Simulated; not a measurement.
## P_B in BP (F-43m), charge −1

How does the lattice of BP (F-43m) respond to P_B at charge −1, and which states lie at the filling edge? The model is a cell of 54 host atoms with 1 B taken out and 1 P put in.

Program: an electronic-structure code. Level of theory: plane-wave PAW DFT, r2SCAN; relaxation and single points of a defect supercell at fixed charge in a uniform background. Results are calculated unless marked as measured.

## (1) The structure

The cell holds 54 atoms: 26 B and 28 P. Its edges and angles: a = 9.623 Å, b = 9.623 Å, c = 9.623 Å, α = 60.0°, β = 60.0°, γ = 60.0°. It derives from BP (space group F-43m). Nearest the centre at fractional (0.667, 0.333, 0.667): P47 at 0.00 Å, P40 at 1.96 Å, P22 at 1.96 Å, P24 at 1.96 Å, P28 at 1.96 Å, B43 at 3.21 Å, B35 at 3.21 Å, B11 at 3.21 Å. The cell carries charge −1.

Structure file:

```xyz
54
Lattice="0.0000 6.8048 6.8048 6.8048 0.0000 6.8048 6.8048 6.8048 0.0000" Properties=species:S:1:pos:R:3 pbc="T T T"
B     0.0000    0.0000    0.0000
P     3.4024    3.4024    3.4024
B     2.2683    2.2683    0.0000
P     5.6707    5.6707    3.4024
B     4.5365    4.5365    0.0000
P     7.9389    7.9389    3.4024
B     2.2683    0.0000    2.2683
P     5.6707    3.4024    5.6707
B     4.5365    2.2683    2.2683
P     7.9389    5.6707    5.6707
B     6.8048    4.5365    2.2683
P    10.2072    7.9389    5.6707
B     4.5365    0.0000    4.5365
P     7.9389    3.4024    7.9389
B     6.8048    2.2683    4.5365
P    10.2072    5.6707    7.9389
B     9.0731    4.5365    4.5365
P    12.4755    7.9389    7.9389
B     0.0000    2.2683    2.2683
P     3.4024    5.6707    5.6707
B     2.2683    4.5365    2.2683
P     5.6707    7.9389    5.6707
B     4.5365    6.8048    2.2683
P     7.9389   10.2072    5.6707
B     2.2683    2.2683    4.5365
P     5.6707    5.6707    7.9389
B     4.5365    4.5365    4.5365
P     7.9389    7.9389    7.9389
B     6.8048    6.8048    4.5365
P    10.2072   10.2072    7.9389
B     4.5365    2.2683    6.8048
P     7.9389    5.6707   10.2072
B     6.8048    4.5365    6.8048
P    10.2072    7.9389   10.2072
B     9.0731    6.8048    6.8048
P    12.4755   10.2072   10.2072
B     0.0000    4.5365    4.5365
P     3.4024    7.9389    7.9389
B     2.2683    6.8048    4.5365
P     5.6707   10.2072    7.9389
B     4.5365    9.0731    4.5365
P     7.9389   12.4755    7.9389
B     2.2683    4.5365    6.8048
P     5.6707    7.9389   10.2072
B     4.5365    6.8048    6.8048
P     7.9389   10.2072   10.2072
P     6.8048    9.0731    6.8048
P    10.2072   12.4755   10.2072
B     4.5365    4.5365    9.0731
P     7.9389    7.9389   12.4755
B     6.8048    6.8048    9.0731
P    10.2072   10.2072   12.4755
B     9.0731    9.0731    9.0731
P    12.4755   12.4755   12.4755
```

Known beforehand: the electronic dielectric constant, 9.31, and the static one, 9.42, computed on the host (DFPT, PBEsol, on the r2SCAN cell), and a cell off the functional's own equilibrium shifts the ionic part.

The cell's shortest repeat is 9.6 Å.

The run is spin-polarised, with the moment locked to 1 μB.

## (2) Relaxing the atoms, r2SCAN

Each atom starts 0.05 Å or so off its site in a random direction: a symmetric start keeps its symmetry, and would miss off-centre moves and Jahn–Teller distortions. Forces are taken on a 2×2×2 shifted mesh. The cell holds 1 electron more than the neutral one, with a uniform background that keeps it neutral on the whole. The electron count is odd, so at least one spin is unpaired; this run locks the moment at 1 μB.

Input file qm1_M1.relax/input.yaml:

```yaml
crystal:
  lattice:
    - [0.0, 2.26826757, 2.26826757]
    - [2.26826757, 0.0, 2.26826757]
    - [2.26826757, 2.26826757, 0.0]
  atoms:
    - { symbol: B, position: [0.0, 0.0, 0.0] }
    - { symbol: P, position: [0.75, 0.75, 0.75] }
  supercell: [3, 3, 3]
  defects: [{ substitution: { at: 46, symbol: P } }]
total_charge: -1
basis:
  ecutwfc: 500
  xc_grid: 2
hamiltonian:
  xc: r2scan
kpoints:
  mp_grid: { grid: [2, 2, 2], shift: [0.5, 0.5, 0.5] }
magnetization:
  spin_polarized: true
  initial_magnetization: 1
  spin_locking: { lock_magnetization: hard }
scf:
  occupations: { method: fixed }
  max_iter: 60
output:
  forces: true
  charged_corrections: { epsilon: 9.31, static_epsilon: 9.42 }
relax:
  f_tol: 0.02
  max_steps: 80
  random_displacement: { amplitude: 0.05, seed: 5101 }
checkpoint:
  write: "../qm1_M1.relax.run"
  compress: false
  write_wavefunctions: true
  write_every: 100000
```

The run is started by

```
$ dft run input.yaml --threads 4 --pin off --max-ram 7536MiB --backend cpu --events-out ev --progress --plain --runs-dir out
```

Numbers of over 12 decimals in the logs are rounded to 6 here.

The log of the run:

```text
[... repeated set-up lines and file paths are left out, and long positions are rounded to six places ...]
Warning: This run holds its total moment fixed (magnetization.spin_locking.lock_magnetization: hard) and mixes its density by anderson or broyden (scf.mixing.algorithm, typed or taken by auto). [...]
Engine: dft, aarch64-unknown-linux-gnu
Pseudopotentials: kind: paw
Pseudopotential: B, paw, valence charge 3, recommended cutoff 500 eV (meta_gga), B.paw
Pseudopotential: P, paw, valence charge 5, recommended cutoff 500 eV (meta_gga), P.paw
Functional definition: r2SCAN
  parameter k0 = 0.174
  parameter k1 = 0.065
  parameter a1 = 4.9479
  exchange = r2scan_x(k0 = k0, k1 = k1, a1 = a1)
  correlation = r2scan_c
Crystal: 54 atoms, lattice volume = 630.197 Å³
Basis set: ecut = 500 eV, 16049 PW (Γ), exchange–correlation on 144×144×144 points (8 copies of the dense FFT grid, shifted against one another)
Bands: 164, of which v1, the nominal top of the filled ones, is band 110 counted from 1 (109 counted from 0)
Symmetry: 1 space group operations
k-points: 4 of 8 (time reversal used)
Non-local potential: B, projectors of the file, l = 0: 2, l = 1: 2, l = 2: 1
Non-local potential: P, projectors of the file, l = 0: 2, l = 1: 2, l = 2: 2
PAW form: soft (Blöchl's): semilocal exchange-correlation on the pseudo side does not see the compensation charge
PAW frozen core: B, regenerated for the run's functional (the file was generated under x = pbe(κ = 0.804, μ = 0.219515), c = pbe(β = 0.066725))
PAW frozen core: P, regenerated for the run's functional (the file was generated under x = pbe(κ = 0.804, μ = 0.219515), c = pbe(β = 0.066725))
PAW one-centre angular grid: B, 302 points (default); XC on 160 Gauss nodes
PAW one-centre angular grid: P, 302 points (default); XC on 160 Gauss nodes
Initial density: superposition of atomic densities (chi_scale 0.1, normalization cell)
Starting moments: Σ|m| = 1 μB on 54 of 54 sites
Initial wavefunctions: pseudopotential atomic-orbital guess
Functional: x = r2scan, c = r2scan; τ floored in thin density (d = 2e-4 eV/Å³)
SCF iter   1: F=—  HF=-25344.339062 eV  |F-HF|=—  |Δ(HF+E_count)|=         —  Δρ=4.26e-2 (↑4.21e-2 ↓4.26e-2)  dr2=4.82e1  dr2_τ=1.36e0  dr2_m=6.14e-3  M=1.000 μB ∫|m|=1.000 μB  β_m=1.20  ethr=3.10e-3  ⟨swp⟩=6.0  Hψ=4668  notcnv=0  defer=394
preconditioner: auto → Resta (q_TF=auto, 2.288 Å⁻¹)  ε∞=4.5  [insulator: Δε(μ)=0.026 eV  Ē_g=11.704 eV  n_scr=136 (ndim 8)  ℏωp=21.9 eV  f_vac=0.000  ε∞_Penn≈4.5]
spin=Collinear: Resta preconditioning applied to the charge; magnetization (m = ρ↑ − ρ↓) channel mixes plain (no charge-response kernel on spin).
SCF iter   2: F=—  HF=-25337.691297 eV  |F-HF|=—  |Δ(HF+E_count)|=    6.65e0  Δρ=2.93e-2 (↑2.92e-2 ↓2.93e-2)  dr2=2.11e1  dr2_τ=4.08e-2  dr2_m=1.10e-3  M=1.000 μB ∫|m|=1.017 μB  β_m=1.20  ethr=3.10e-3  ⟨swp⟩=2.9  Hψ=2059  notcnv=0  defer=411  κ⁻¹=1.0e0(r=1)
SCF iter   3: F=—  HF=-25334.412387 eV  |F-HF|=—  |Δ(HF+E_count)|=    3.28e0  Δρ=1.06e-2 (↑1.06e-2 ↓1.06e-2)  dr2=2.57e0  dr2_τ=9.94e-3  dr2_m=3.58e-4  M=1.000 μB ∫|m|=1.085 μB  β_m=1.20  ethr=3.10e-3  ⟨swp⟩=3.1  Hψ=1869  notcnv=0  defer=415  κ⁻¹=5.6e-2(r=2)
SCF iter   4: F=—  HF=-25334.308736 eV  |F-HF|=—  |Δ(HF+E_count)|=   1.04e-1  Δρ=5.09e-3 (↑5.07e-3 ↓5.09e-3)  dr2=6.66e-1  dr2_τ=1.76e-3  dr2_m=1.04e-4  M=1.000 μB ∫|m|=1.089 μB  β_m=1.20  ethr=1.18e-3  ⟨swp⟩=3.0  Hψ=2269  notcnv=0  defer=419  κ⁻¹=1.1e-2(r=3)
SCF iter   5: F=—  HF=-25334.281796 eV  |F-HF|=—  |Δ(HF+E_count)|=   2.69e-2  Δρ=1.23e-3 (↑1.23e-3 ↓1.21e-3)  dr2=4.76e-2  dr2_τ=2.86e-4  dr2_m=2.17e-4  M=1.000 μB ∫|m|=1.066 μB  β_m=1.20  ethr=3.04e-4  ⟨swp⟩=4.4  Hψ=1957  notcnv=0  defer=420  κ⁻¹=3.9e-4(r=4)
SCF iter   6: F=—  HF=-25334.286385 eV  |F-HF|=—  |Δ(HF+E_count)|=   4.59e-3  Δρ=6.36e-4 (↑6.26e-4 ↓6.36e-4)  dr2=7.79e-3  dr2_τ=1.17e-4  dr2_m=4.18e-5  M=1.000 μB ∫|m|=1.067 μB  β_m=1.20  ethr=2.17e-5  ⟨swp⟩=4.1  Hψ=1864  notcnv=0  defer=420  κ⁻¹=4.9e-5(r=5)
SCF iter   7: F=—  HF=-25334.287487 eV  |F-HF|=—  |Δ(HF+E_count)|=   1.10e-3  Δρ=3.82e-4 (↑3.73e-4 ↓3.82e-4)  dr2=2.11e-3  dr2_τ=6.09e-5  dr2_m=8.31e-6  M=1.000 μB ∫|m|=1.062 μB  β_m=1.20  ethr=3.56e-6  ⟨swp⟩=2.8  Hψ=2215  notcnv=0  defer=420  κ⁻¹=3.6e-5(r=6)
SCF iter   8: F=—  HF=-25334.288278 eV  |F-HF|=—  |Δ(HF+E_count)|=   7.91e-4  Δρ=1.62e-4 (↑1.62e-4 ↓1.53e-4)  dr2=5.22e-4  dr2_τ=6.42e-6  dr2_m=1.08e-5  M=1.000 μB ∫|m|=1.064 μB  β_m=1.20  ethr=9.64e-7  ⟨swp⟩=2.6  Hψ=1830  notcnv=0  defer=420  κ⁻¹=3.8e-6(r=7)
SCF iter   9: F=—  HF=-25334.288359 eV  |F-HF|=—  |Δ(HF+E_count)|=   8.11e-5  Δρ=1.20e-4 (↑1.20e-4 ↓1.15e-4)  dr2=2.16e-4  dr2_τ=3.92e-6  dr2_m=1.24e-6  M=1.000 μB ∫|m|=1.065 μB  β_m=1.20  ethr=2.39e-7  ⟨swp⟩=3.0  Hψ=1820  notcnv=0  defer=420  κ⁻¹=2.5e-6(r=8)
SCF iter  10: F=—  HF=-25334.288449 eV  |F-HF|=—  |Δ(HF+E_count)|=   8.96e-5  Δρ=4.08e-5 (↑3.28e-5 ↓4.08e-5)  dr2=2.76e-5  dr2_τ=2.13e-7  dr2_m=6.35e-7  M=1.000 μB ∫|m|=1.066 μB  β_m=1.20  ethr=9.87e-8  ⟨swp⟩=2.6  Hψ=1816  notcnv=0  defer=420  κ⁻¹=5.9e-7(r=8)
SCF iter  11: F=—  HF=-25334.288459 eV  |F-HF|=—  |Δ(HF+E_count)|=   1.04e-5  Δρ=1.49e-5 (↑1.48e-5 ↓1.49e-5)  dr2=4.70e-6  dr2_τ=4.64e-8  dr2_m=4.44e-7  M=1.000 μB ∫|m|=1.065 μB  β_m=1.20  ethr=4.57e-9  ⟨swp⟩=5.5  Hψ=4007  notcnv=0  κ⁻¹=2.0e-6(r=8)
SCF iter  12: F=—  HF=-25334.288463 eV  |F-HF|=—  |Δ(HF+E_count)|=   3.27e-6  Δρ=6.52e-6 (↑6.52e-6 ↓5.15e-6)  dr2=1.04e-6  dr2_τ=1.48e-8  dr2_m=5.29e-8  M=1.000 μB ∫|m|=1.065 μB  β_m=1.20  ethr=2.15e-9  ⟨swp⟩=5.4  Hψ=3960  notcnv=0  κ⁻¹=1.0e-6(r=8)
SCF iter  13: F=-25334.288462 eV  HF=-25334.288463 eV  |F-HF|=2.56e-7  |Δ(HF+E_count)|=   1.38e-7  Δρ=2.78e-6 (↑2.71e-6 ↓2.78e-6)  dr2=1.17e-7  dr2_τ=6.53e-9  dr2_m=4.40e-9  M=1.000 μB ∫|m|=1.065 μB  ethr=4.74e-10  ⟨swp⟩=4.2  Hψ=3232  notcnv=0
SCF 1 converged in 13 iterations: F = -25334.288462 eV  dr2 = 1.17e-7
  greatest PAW one-centre occupation: 0.795 electrons in one spin orbital (limit 2), on the P atom at site 46 (counted from 0), in its partial waves of l = 0
relax step   1: F+E_penalty+E_count = -25334.28846227 eV  Δ(F+E_penalty+E_count) = +0.000e0 eV  max|allowed force component| = 4.444e0 eV/Å  Δτ_max = 0.0000 Å  (13 SCF iters, dr2 threshold 1.00e-5 eV, accepted)
[... the SCF cycles and remarks between the steps are left out from here to the last step ...]
relax step   2: F+E_penalty+E_count = -25337.37659761 eV  Δ(F+E_penalty+E_count) = -3.088e0 eV  max|allowed force component| = 1.383e0 eV/Å  Δτ_max = 0.1808 Å  (9 SCF iters, dr2 threshold 1.00e-4 eV, accepted)
[...]
SCF iter   3: F=—  HF=-25337.918895 eV  |F-HF|=—  |Δ(HF+E_count)|=   5.17e-7  Δρ=1.77e-5 (↑1.62e-5 ↓1.77e-5)  dr2=8.27e-6  dr2_τ=1.22e-8  dr2_m=1.88e-8  M=1.000 μB ∫|m|=1.076 μB  β_m=1.20  ethr=1.11e-8  ⟨swp⟩=2.2  Hψ=1808  notcnv=0  defer=420  κ⁻¹=2.6e-1(r=2)
SCF iter   4: F=—  HF=-25337.918893 eV  |F-HF|=—  |Δ(HF+E_count)|=   1.50e-6  Δρ=9.31e-6 (↑5.87e-6 ↓9.31e-6)  dr2=8.44e-7  dr2_τ=7.35e-9  dr2_m=1.50e-7  M=1.000 μB ∫|m|=1.076 μB  β_m=1.20  ethr=3.78e-9  ⟨swp⟩=2.5  Hψ=1811  notcnv=0  defer=420  κ⁻¹=2.6e-2(r=3)
SCF iter   5: F=—  HF=-25337.918895 eV  |F-HF|=—  |Δ(HF+E_count)|=   1.34e-6  Δρ=3.29e-6 (↑3.29e-6 ↓3.01e-6)  dr2=1.94e-7  dr2_τ=7.43e-10  dr2_m=3.92e-9  M=1.000 μB ∫|m|=1.076 μB  β_m=1.20  ethr=3.85e-10  ⟨swp⟩=3.0  Hψ=2400  notcnv=0  defer=420  κ⁻¹=3.0e-3(r=4)
SCF iter   6: F=—  HF=-25337.918895 eV  |F-HF|=—  |Δ(HF+E_count)|=   7.11e-8  Δρ=1.47e-6 (↑1.28e-6 ↓1.47e-6)  dr2=3.15e-8  dr2_τ=1.76e-10  dr2_m=2.09e-9  M=1.000 μB ∫|m|=1.076 μB  β_m=1.20  ethr=4.57e-11  ⟨swp⟩=4.8  Hψ=3660  notcnv=0  κ⁻¹=9.8e-4(r=5)
SCF iter   7: F=—  HF=-25337.918895 eV  |F-HF|=—  |Δ(HF+E_count)|=   2.22e-8  Δρ=6.20e-7 (↑5.88e-7 ↓6.20e-7)  dr2=7.07e-9  dr2_τ=3.80e-11  dr2_m=4.98e-10  M=1.000 μB ∫|m|=1.076 μB  β_m=1.20  ethr=1.44e-11  ⟨swp⟩=4.0  Hψ=3169  notcnv=0  κ⁻¹=3.0e-4(r=6)
SCF iter   8: F=-25337.918895 eV  HF=-25337.918895 eV  |F-HF|=9.46e-11  |Δ(HF+E_count)|=   5.42e-9  Δρ=2.74e-7 (↑2.46e-7 ↓2.74e-7)  dr2=1.39e-9  dr2_τ=1.03e-11  dr2_m=5.03e-11  M=1.000 μB ∫|m|=1.076 μB  ethr=3.23e-12  ⟨swp⟩=3.8  Hψ=3104  notcnv=0
SCF 10 converged in 8 iterations: F = -25337.918895 eV  dr2 = 1.39e-9
relax step  10: F+E_penalty+E_count = -25337.91889473 eV  Δ(F+E_penalty+E_count) = -1.914e-5 eV  max|allowed force component| = 4.311e-3 eV/Å  Δτ_max = 0.0023 Å  (8 SCF iters, accepted)
NSCF: frozen V_eff on 4 k-points
the band table was solved once a step of the walk had ended and its energy, with any forces and stress, was formed, with the checks that follow a solve (7601 applications of the Hamiltonian). They found nothing against the state; [...]
iter 1 solved again at ethr=1.00e-12 eV; its pass at ethr=3.10e-3 eV (dr2=1.39e-9 eV) is discarded
SCF iter   1: F=—  HF=-25337.918895 eV  |F-HF|=—  |Δ(HF+E_count)|=         —  Δρ=2.74e-7 (↑2.46e-7 ↓2.74e-7)  dr2=1.39e-9  dr2_τ=1.03e-11  dr2_m=5.07e-11  M=1.000 μB ∫|m|=1.076 μB  β_m=1.20  ethr=1.00e-12  ⟨swp⟩=2.0  Hψ=4523  notcnv=0
SCF iter   2: F=-25337.918895 eV  HF=-25337.918895 eV  |F-HF|=1.46e-10  |Δ(HF+E_count)|=  4.37e-11  Δρ=1.93e-7 (↑1.93e-7 ↓1.85e-7)  dr2=8.08e-10  dr2_τ=4.79e-12  dr2_m=5.52e-12  M=1.000 μB ∫|m|=1.076 μB  ethr=1.00e-12  ⟨swp⟩=2.0  Hψ=2220  notcnv=0
SCF 11 converged in 2 iterations: F = -25337.918895 eV  dr2 = 8.08e-10
NSCF: frozen V_eff on 4 k-points
the band table was solved once a step of the walk had ended and its energy, with any forces and stress, was formed, with the checks that follow a solve (4768 applications of the Hamiltonian). They found nothing against the state; [...]
SCF converged after 2 iterations
Stability not checked: this state was not tested for a lower state beside it, because the mixer in use, unlike msr1, does not test its closes by its own steps (another_mixer; see scf.mixing.algorithm and scf.lower_state_search)
Magnetization: 1.0000 μB (110.0000 up, 109.0000 down)
Absolute magnetization: 1.0786 μB (∫|ρ↑−ρ↓|, with the PAW one-centre terms)
Spin contamination: 0.0068 ħ² per cell (⟨S²⟩ above its minimum at these occupations)
Per-site moments (μB) at R_I (Å): [(0.00158256, 0.809022), (0.00305291, 0.802777), (0.00224402, 0.808771), [... 51 left out ...]
Free energy (F): -25337.918895 eV
Harris-Foulkes:  -25337.918895 eV  (|F-HF|=1.46e-10)
Internal energy: -25337.918895 eV  (E = F + TS)
E sigma→0 (E₀):  -25337.918895 eV
Fermi energy:    11.191226 (↑ 11.340931, ↓ 10.845109) eV
--- Per-component energies (eV) ---
  E_band       = 557.561620
  E_kinetic    = 3336.882767
  E_local      = -1797.288177  (includes V_loc(G=0)·N_el)
  E_nonlocal   = 1219.436581
  E_hartree    = 461.611437
  E_xc         = -2502.996603
  E_vxc        = -2967.919886  (∫ρ·V_xc dr)
  E_paw        = -18204.364955  (= ΣΔE_a)
  E_vpaw       = -292.716920  (= ΣTr[D̂ρ^β])
  E_aug_tail   = -0.000025  (compensation charges beyond the density's cutoff)
  E_vtau       = 135.944406  (kinetic-family band-sum trace: ∫τ·v_τ [+ j·A + Jᵃ·Aᵃ] dr)
  E_ewald      = -7848.176847
  E_core_change = -3.023074  (= ΣΔE_core)
  E_smearing   = -0.000000  (= −TS)
  E_closure    = 0.000000  (closes the sum)
  E_deformation_potential = -16.428925  (in the stress; not in F)
  Σ components = -25337.918895   (vs F -25337.918895, Δ=0.00e0)
--- Forces (eV/Å), atoms counted from 1 ---
  atom   1  B      0.00033306     0.00022359     0.00003702
  atom   2  P      0.00053819    -0.00045840    -0.00008401
  [... 8 atoms left out ...]
  atom  11  B      0.00089972    -0.00032780     0.00067809
  [... 10 atoms left out ...]
  atom  22  P      0.00139343     0.00060403     0.00214214
  [... 1 atom left out ...]
  atom  24  P     -0.00122149    -0.00157176     0.00037746
  atom  25  B     -0.00033803     0.00093103    -0.00009353
  [... 2 atoms left out ...]
  atom  28  P      0.00053205    -0.00431900     0.00026310
  [... 8 atoms left out ...]
  atom  37  B      0.00025036    -0.00093150     0.00038497
  [... 2 atoms left out ...]
  atom  40  P     -0.00266857    -0.00029612    -0.00001693
  [... 2 atoms left out ...]
  atom  43  B      0.00045533     0.00008912     0.00015737
  [... 3 atoms left out ...]
  atom  47  P      0.00219838     0.00410701    -0.00140324
  [... 5 atoms left out ...]
  atom  53  B     -0.00043618     0.00150980     0.00023043
  [... 1 atom left out ...]
  max |Σ_I F_I| component: 4.09e-4 eV/Å
--- Charged-cell corrections in eV (Makov–Payne, q = -1.000 e, ε = 9.420) ---
  F (periodic)     = -25337.918895  (uncorrected; the corrections below are reported, never added to it)
  E_corr1          = +0.257485  (monopole, q²α_M/2εL)
  F Makov-Payne    = -25337.661410  (F + E_corr1; no measured alignment; for a localised charge, not one spread in a band: unchecked)
  no potential alignment in this run, which stands beside a crystal: run the host's input off dft write-host-input, and read the two finished runs by dft place-levels (neither reads a slab, a wire or a sheet, whose cell leaves a vacuum)
--- Band table (eV; the first three rows and the last of 8) ---
  k-point 0 ↑: bands = ["-7.0383", "-6.0204", "-5.4835", "-5.2401", [... 156 left out ...] "15.7797", "15.7809", "16.7152", "16.8180"]
  k-point 1 ↑: bands = ["-6.7719", "-6.2802", "-5.9229", "-5.5617", [... 156 left out ...] "15.7805", "15.8616", "15.9045", "15.9533"]
  [... further k-points left out ...]
--- Relaxed structure (10 steps of the walk, 10 accepted, 0 SCFs on fresh bases) ---
  F+E_penalty+E_count = -25337.91889473 eV   max|allowed force component| = 4.311e-3 eV/Å
  atoms:
    - { symbol: B, position: [0.000424, -0.000436, -2.072027731200152e-5] }
    - { symbol: P, position: [0.250935, 0.249705, 0.249835] }
    [... 8 atoms left out ...]
    - { symbol: B, position: [0.002909, 0.333162, 0.666783] }
    [... 10 atoms left out ...]
    - { symbol: P, position: [0.574530, 0.240745, 0.574616] }
    [... 1 atom left out ...]
    - { symbol: P, position: [0.573735, 0.239946, 0.943468] }
    - { symbol: B, position: [0.330238, 0.333534, 0.002182] }
    [... 2 atoms left out ...]
    - { symbol: P, position: [0.573659, 0.610079, 0.573906] }
    [... 8 atoms left out ...]
    - { symbol: B, position: [0.667307, -0.003548, 0.002195] }
    [... 2 atoms left out ...]
    - { symbol: P, position: [0.943869, 0.239867, 0.573902] }
    [... 2 atoms left out ...]
    - { symbol: B, position: [0.667171, 0.333393, 0.001917] }
    [... 3 atoms left out ...]
    - { symbol: P, position: [0.671580, 0.337890, 0.667522] }
    [... 5 atoms left out ...]
    - { symbol: B, position: [0.666929, 0.669158, 0.666774] }
    [... 1 atom left out ...]
```

It took 13 min on 4 threads of Arm Neoverse V1, shared host; peak memory 3.6 GiB; 50 min of CPU time.

The steps of the relaxation:

| step | energy less that of the first step (eV) | largest force component (eV/Å) |
| --- | --- | --- |
| 1 | 0.0000 | 4.4436 |
| 2 | -3.0881 | 1.3829 |
| 3 | -3.5641 | 0.5732 |
| 4 | -3.5853 | 0.6634 |
| 5 | -3.6287 | 0.1020 |
| 6 | -3.6301 | 0.0350 |
| 7 | -3.6303 | 0.0193 |
| 8 | -3.6304 | 0.0125 |
| 9 | -3.6304 | 0.0072 |
| 10 | -3.6304 | 0.0043 |

The atoms that moved most (Å, from the sites as typed, ahead of the random displacement, the mean shift of all atoms taken out):

| atom | dx | dy | dz | length |
| --- | --- | --- | --- | --- |
| P24 | 0.116 | 0.116 | -0.135 | 0.212 |
| P40 | -0.132 | 0.120 | 0.115 | 0.212 |
| P28 | 0.119 | -0.131 | 0.115 | 0.212 |
| P22 | -0.121 | -0.121 | -0.124 | 0.211 |
| P47 | 0.038 | 0.038 | 0.063 | 0.083 |
| B5 | -0.021 | 0.020 | -0.006 | 0.030 |
| B35 | 0.020 | -0.021 | -0.006 | 0.030 |
| B37 | -0.008 | 0.018 | -0.021 | 0.029 |

The largest force component ends at 0.0043 eV/Å, within the tolerance of 0.02 eV/Å. The energy fell by 3.63 eV, counted from the randomly displaced start.

Neighbours of P47 at the end:

| atom | distance (Å) |
| --- | --- |
| P28 | 2.140 |
| P40 | 2.141 |
| P24 | 2.170 |
| P22 | 2.256 |
| B53 | 3.162 |
| B11 | 3.162 |
| B43 | 3.176 |
| B51 | 3.217 |
| B9 | 3.217 |
| B35 | 3.238 |
| B5 | 3.238 |
| B25 | 3.254 |
| B37 | 3.254 |

(Continued in part 2 of 2.)

[Logs are printed without paths, hosts, clocks, repeated set-up lines and the standing remarks that a program may print on its own settings, such as how far it seeks lower states.]

[Hosts, paths, dates, database ids (printed as entryN), source tags and the programs' standing remarks are cut or masked in the printed files.]

[A defect's name tells the site on which it was built; relaxed atoms can leave that site.]

[For some hosts the program warned that the k-mesh of the response run may be too coarse for force constants and the static dielectric constant; such warnings are not shown here.]
